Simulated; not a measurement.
# Charge state +1 of V_Zn in KZnF3 (Pm-3m), part 2 of 2

How does the lattice of KZnF3 (Pm-3m) respond to V_Zn at charge +1, and which states lie at the filling edge? The model is a cell of 40 host atoms with 1 Zn taken out.

Plane-wave PAW DFT, PBEsol; relaxation and single points of a defect supercell at fixed charge in a uniform background.

So far: The structure; Geometry, PBEsol.

### 3. Single point

Level of this step: plane-wave PAW DFT, PBEsol; single point of a charged defect supercell on the structure relaxed with PBEsol.

This run also reports how far each state near the gap is spread, and the spin density at the nuclei.

Input file qp1_M1.point/input.yaml:

```yaml
crystal:
  checkpoint: "../qp1_M1.relax.run"
  host: checkpoint
total_charge: 1
basis:
  ecutwfc: 420
  xc_grid: 2
hamiltonian:
  xc: pbesol
kpoints:
  mp_grid: { grid: [1, 1, 1], shift: [0.25, 0.25, 0.25] }
magnetization:
  spin_polarized: true
  initial_magnetization: 1
  spin_locking: { lock_magnetization: hard }
scf:
  occupations: { method: fermi_dirac, width: 0.01 }
  max_iter: 100
output:
  forces: true
  eigenvalues: true
  charged_corrections:
    epsilon: 2.43
    static_epsilon: 9.94
    defect_position: [0.75, 0.25, 0.25]
  eigenstates: { localisation: true }
  populations: true
  efg: {}
checkpoint:
  read: "../qp1_M1.relax.run"
  write: "../qp1_M1.point.run"
  compress: false
  write_wavefunctions: false
  write_every: 100000
```

The run is started by

```console
> dft run input.yaml --threads 4 --pin off --max-ram 6594MiB --backend cpu --events-out ev --progress --plain --runs-dir out
```

Numbers of over 12 decimals in the logs are rounded to 6 here.

What it wrote:

```text
[...]
crystal.checkpoint: the structure is that of <dir>, a `relax` run, at its step 8: its result, under pbesol at a charge of 1 e; 39 atoms read, 0 with a starting moment; crystal.structure_sha256 for this input is
[...]
Crystal: 39 atoms, lattice volume = 532.195 Å³
Basis set: ecut = 420 eV, 10395 PW (Γ), exchange–correlation on 120×120×120 points (8 copies of the dense FFT grid, shifted against one another)
Bands: 201, of which v1, the nominal top of the filled ones, is band 162 counted from 1 (161 counted from 0)
Symmetry: 1 space group operations
[...]
k-points: 1
[...]
Stability of the state it starts from, as read at its close in the collinear treatment: not read negative (Ritz values of 1 − χ₀K, real part plus size of imaginary part, from 0.23 to 0.63, by its mixing steps under no symmetry); [...]
Starting moments: Σ|m| = 1 μB on 39 of 39 sites; this step starts from the density that it was given
[...]
iter 1 solved again at ethr=1.02e-5 eV; its pass at ethr=3.10e-3 eV (dr2=3.28e-2 eV) is discarded
[...]
SCF iter  19: F=-54336.689325 eV  HF=-54336.689325 eV  |F-HF|=5.17e-9  |Δ(HF+E_count)|=   7.86e-9  Δρ=1.06e-6 (↑1.06e-6 ↓5.27e-7)  dr2=9.70e-9  dr2_m=1.38e-9  M=1.000 μB ∫|m|=1.769 μB  ethr=3.10e-11  ⟨swp⟩=2.0  Hψ=961  notcnv=0
SCF 1 converged in 19 iterations: F = -54336.689325 eV  dr2 = 9.70e-9
[...]
SCF converged after 19 iterations
[...]
Magnetization: 1.0000 μB (162.0000 up, 161.0000 down)
Absolute magnetization: 1.8508 μB (∫|ρ↑−ρ↓|, with the PAW one-centre terms)
[...]
Per-site moments (μB) at R_I (Å): [(-0.000273171, 1.141719), (0.169915, 0.754602), (0.121187, 0.754602), [... 36 left out ...]
Free energy (F): -54336.689325 eV
[...]
Internal energy: -54336.681895 eV  (E = F + TS)
E sigma→0 (E₀):  -54336.685610 eV
Entropy (-TS):   -0.007430 eV (-0.191 meV/atom)
Fermi energy:    2.854163 (↑ 2.854145, ↓ 2.869368) eV
[...]
--- Forces (eV/Å), atoms counted from 1 ---
  atom   1  K     -0.00450430     0.00623290     0.00361470
  atom   2  Zn     0.00210278     0.00223222    -0.00263468
  atom   3  F     -0.00208034    -0.00113669     0.00343254
  [... 2 atoms left out ...]
  atom   6  K     -0.00484455     0.00576053    -0.00361539
  [... 15 atoms left out ...]
  atom  22  F     -0.00013641     0.00098869    -0.00285212
  atom  23  F     -0.00085388     0.01119232     0.00104701
  atom  24  F     -0.00340887     0.00122055    -0.00097619
  atom  25  K      0.00487602     0.00607257    -0.00456237
  [... 3 atoms left out ...]
  atom  29  F      0.00282278    -0.00085858    -0.00096266
  atom  30  K      0.00394374    -0.00575873     0.00478589
  [... 2 atoms left out ...]
  atom  33  F     -0.00116891    -0.01361630     0.00073144
  [... 6 atoms left out ...]
  max |Σ_I F_I| component: 1.43e-6 eV/Å
--- PAW observables at the nuclei: V_zz in 10²¹ V/m², potentials from the cell's mean, atoms counted from 1 ---
  atom   1  K  V_zz =    -0.408205   η = 0.2923   by run symmetry: allowed
            electrostatic potential = -2065.984285 V   contact ρ = 34664.768380 e/Å³   contact ρ_s (e/Å³): all electrons -0.006717, valence -0.006798
  [... 2 lines on atoms farther from the defect left out ...]
  atom   3  F  V_zz =   +15.548831   η = 0.0086   by run symmetry: allowed
[...]
atom   6  K  V_zz =    -0.341566   η = 0.5355   by run symmetry: allowed
[...]
atom  22  F  V_zz =   +15.551938   η = 0.0086   by run symmetry: allowed
[...]
atom  23  F  V_zz =   +15.700246   η = 0.0109   by run symmetry: allowed
[...]
atom  24  F  V_zz =   +15.551036   η = 0.0086   by run symmetry: allowed
[...]
atom  25  K  V_zz =    -0.400064   η = 0.3247   by run symmetry: allowed
[...]
atom  29  F  V_zz =   +15.551320   η = 0.0086   by run symmetry: allowed
[...]
atom  30  K  V_zz =    -0.340765   η = 0.5431   by run symmetry: allowed
[...]
atom  33  F  V_zz =   +15.699084   η = 0.0109   by run symmetry: allowed
[...]
--- Charged-cell corrections in eV (Makov–Payne, q = +1.000 e, ε = 2.430 of the electrons, 9.940 with the ions) ---
[...]
E_corr1          = +1.037362  (monopole, q²α_M/2εL)
  F Makov-Payne    = n/a  (the rows are of the electrons' constant alone; dft place-levels tells what screens the charge)
[...]
--- Band table (eV) ---
[...]
--- Löwdin populations: 39 sites ---
  site symbol       q [e]    m [muB]
     0      K      8.1863    -0.0005
     1     Zn     10.2915     0.1464
     2      F      7.5984     0.1384
  [... 2 atoms left out ...]
     5      K      8.1860    -0.0006
  [... 15 atoms left out ...]
    21      F      7.5984     0.1385
    22      F      7.5995    -0.0039
    23      F      7.5984     0.1384
    24      K      8.1863    -0.0005
  [... 3 atoms left out ...]
    28      F      7.5984     0.1385
    29      K      8.1860    -0.0006
  [... 2 atoms left out ...]
    32      F      7.5995    -0.0039
  [... 6 atoms left out ...]
  spilling = 0.004447 (of n_electrons = 323.000000)
```

Elapsed: 28 s, on 4 threads of Arm Neoverse V1, shared host; peak memory 1.4 GiB; 1.8 min of CPU time.

From eigenstates.tsv, first k-point; energies on the run's zero. The participation number counts the atoms that a state is spread over, of 39; bands count from 0.

```csv
spin,band,energy (eV),occupation,participation,largest share on,share
down,155,2.051,1.00,13.2,F24,0.12
down,156,2.081,1.00,9.4,F22,0.15
down,157,2.519,1.00,18.5,Zn31,0.12
down,158,2.687,1.00,18.7,Zn12,0.09
down,159,2.725,1.00,14.6,Zn17,0.13
down,160,2.776,1.00,16.8,Zn17,0.10
down,161,2.963,0.00,19.1,Zn31,0.09
down,162,3.086,0.00,14.2,Zn2,0.12
down,163,8.552,0.00,27.4,Zn17,0.09
down,164,9.986,0.00,19.2,Zn7,0.16
down,165,10.026,0.00,19.4,Zn36,0.12
up,156,2.017,1.00,17.4,F20,0.09
up,157,2.348,1.00,22.2,Zn2,0.08
up,158,2.584,1.00,18.8,Zn12,0.08
up,159,2.716,1.00,17.1,Zn7,0.10
up,160,2.727,1.00,21.3,Zn17,0.09
up,161,2.834,0.88,13.4,Zn17,0.13
up,162,2.874,0.12,17.5,Zn31,0.11
up,163,8.535,0.00,27.6,Zn17,0.09
up,164,9.969,0.00,19.6,Zn7,0.15
up,165,9.995,0.00,19.8,Zn36,0.12
up,166,10.367,0.00,16.9,Zn17,0.18
```

Valence electrons by atom (Löwdin), nearest atoms first, with the excess over far atoms of the same element, which can also hold differences between inequivalent host sites (the log counts sites from 0):

```csv
atom,distance from the centre (Å),electrons,excess
F3,2.22,7.598,-0.077
F29,2.22,7.598,-0.077
F24,2.22,7.598,-0.077
F22,2.23,7.598,-0.077
F23,2.23,7.599,-0.076
F33,2.23,7.600,-0.076
K6,3.37,8.186,-
K30,3.38,8.186,-
```

The largest moments in the atoms' spheres: Zn2 0.17, Zn26 0.17, F22 0.12, F29 0.12, F24 0.12, F3 0.12 μB.

Isotropic hyperfine couplings from the contact spin densities (Fermi contact term with core polarisation, no dipolar part), the largest:

| atom | isotope | distance from the centre (Å) | contact spin density (e/Å³) | A (MHz) |
| --- | --- | --- | --- | --- |
| F19 | 19F | 6.09 | -0.0482 | -30.0 |
| F9 | 19F | 6.08 | -0.0482 | -30.0 |
| F38 | 19F | 4.54 | 0.0385 | 24.0 |
| F28 | 19F | 4.53 | 0.0385 | 24.0 |
| F4 | 19F | 4.53 | 0.0385 | 24.0 |
| F14 | 19F | 4.54 | 0.0384 | 24.0 |
| Zn26 | 67Zn | 4.05 | -0.533 | -22.1 |
| Zn2 | 67Zn | 4.05 | -0.532 | -22.1 |
| F3 | 19F | 2.22 | 0.0354 | 22.1 |
| F22 | 19F | 2.23 | 0.0354 | 22.0 |

### 4. Outcome

```
charge                                                                 : +1
total moment                                                           : 1.00 μB, locked in the input
energy gained in the first finished relaxation of this state as set up : 1.52 eV, from the randomly displaced start
largest displacement from the ideal sites                              : 0.20 Å
atoms nearest to the centre                                            : F 2.22, F 2.22, F 2.22, F 2.23, F 2.23, F 2.23 Å
states at the filling edge                                             : filled in part
largest moment in an atom's sphere                                     : 0.17 μB on Zn2; 1 other comes within a tenth of that
```

In words: At charge +1 the cell relaxes by 1.52 eV from its start (a figure that depends in part on that start) in its first finished relaxation; after the last one (PBEsol) atoms stand up to 0.20 Å from the ideal sites. The energy fell by 1.524 eV from the randomly displaced start; against the sites as typed, F33 ends farthest off, by 0.20 Å, once the mean shift is taken out. Under PBEsol at one point at (¼, ¼, ¼), some levels at the filling edge are filled in part, under a smearing of 0.01 eV. What this leaves open: one k-point off the zone centre stands for the whole zone; the images are only 8.1 Å apart; PBEsol makes the gap too small and tends to spread out bound carriers.

[Logs are printed without paths, hosts, clocks, repeated set-up lines and the standing remarks that a program may print on its own settings, such as how far it seeks lower states.]

[Hosts, paths, dates, database ids (printed as entryN), source tags and the programs' standing remarks are cut or masked in the printed files.]

[A defect's name tells the site on which it was built; relaxed atoms can leave that site.]

[For some hosts the program warned that the k-mesh of the response run may be too coarse for force constants and the static dielectric constant; such warnings are not shown here.]
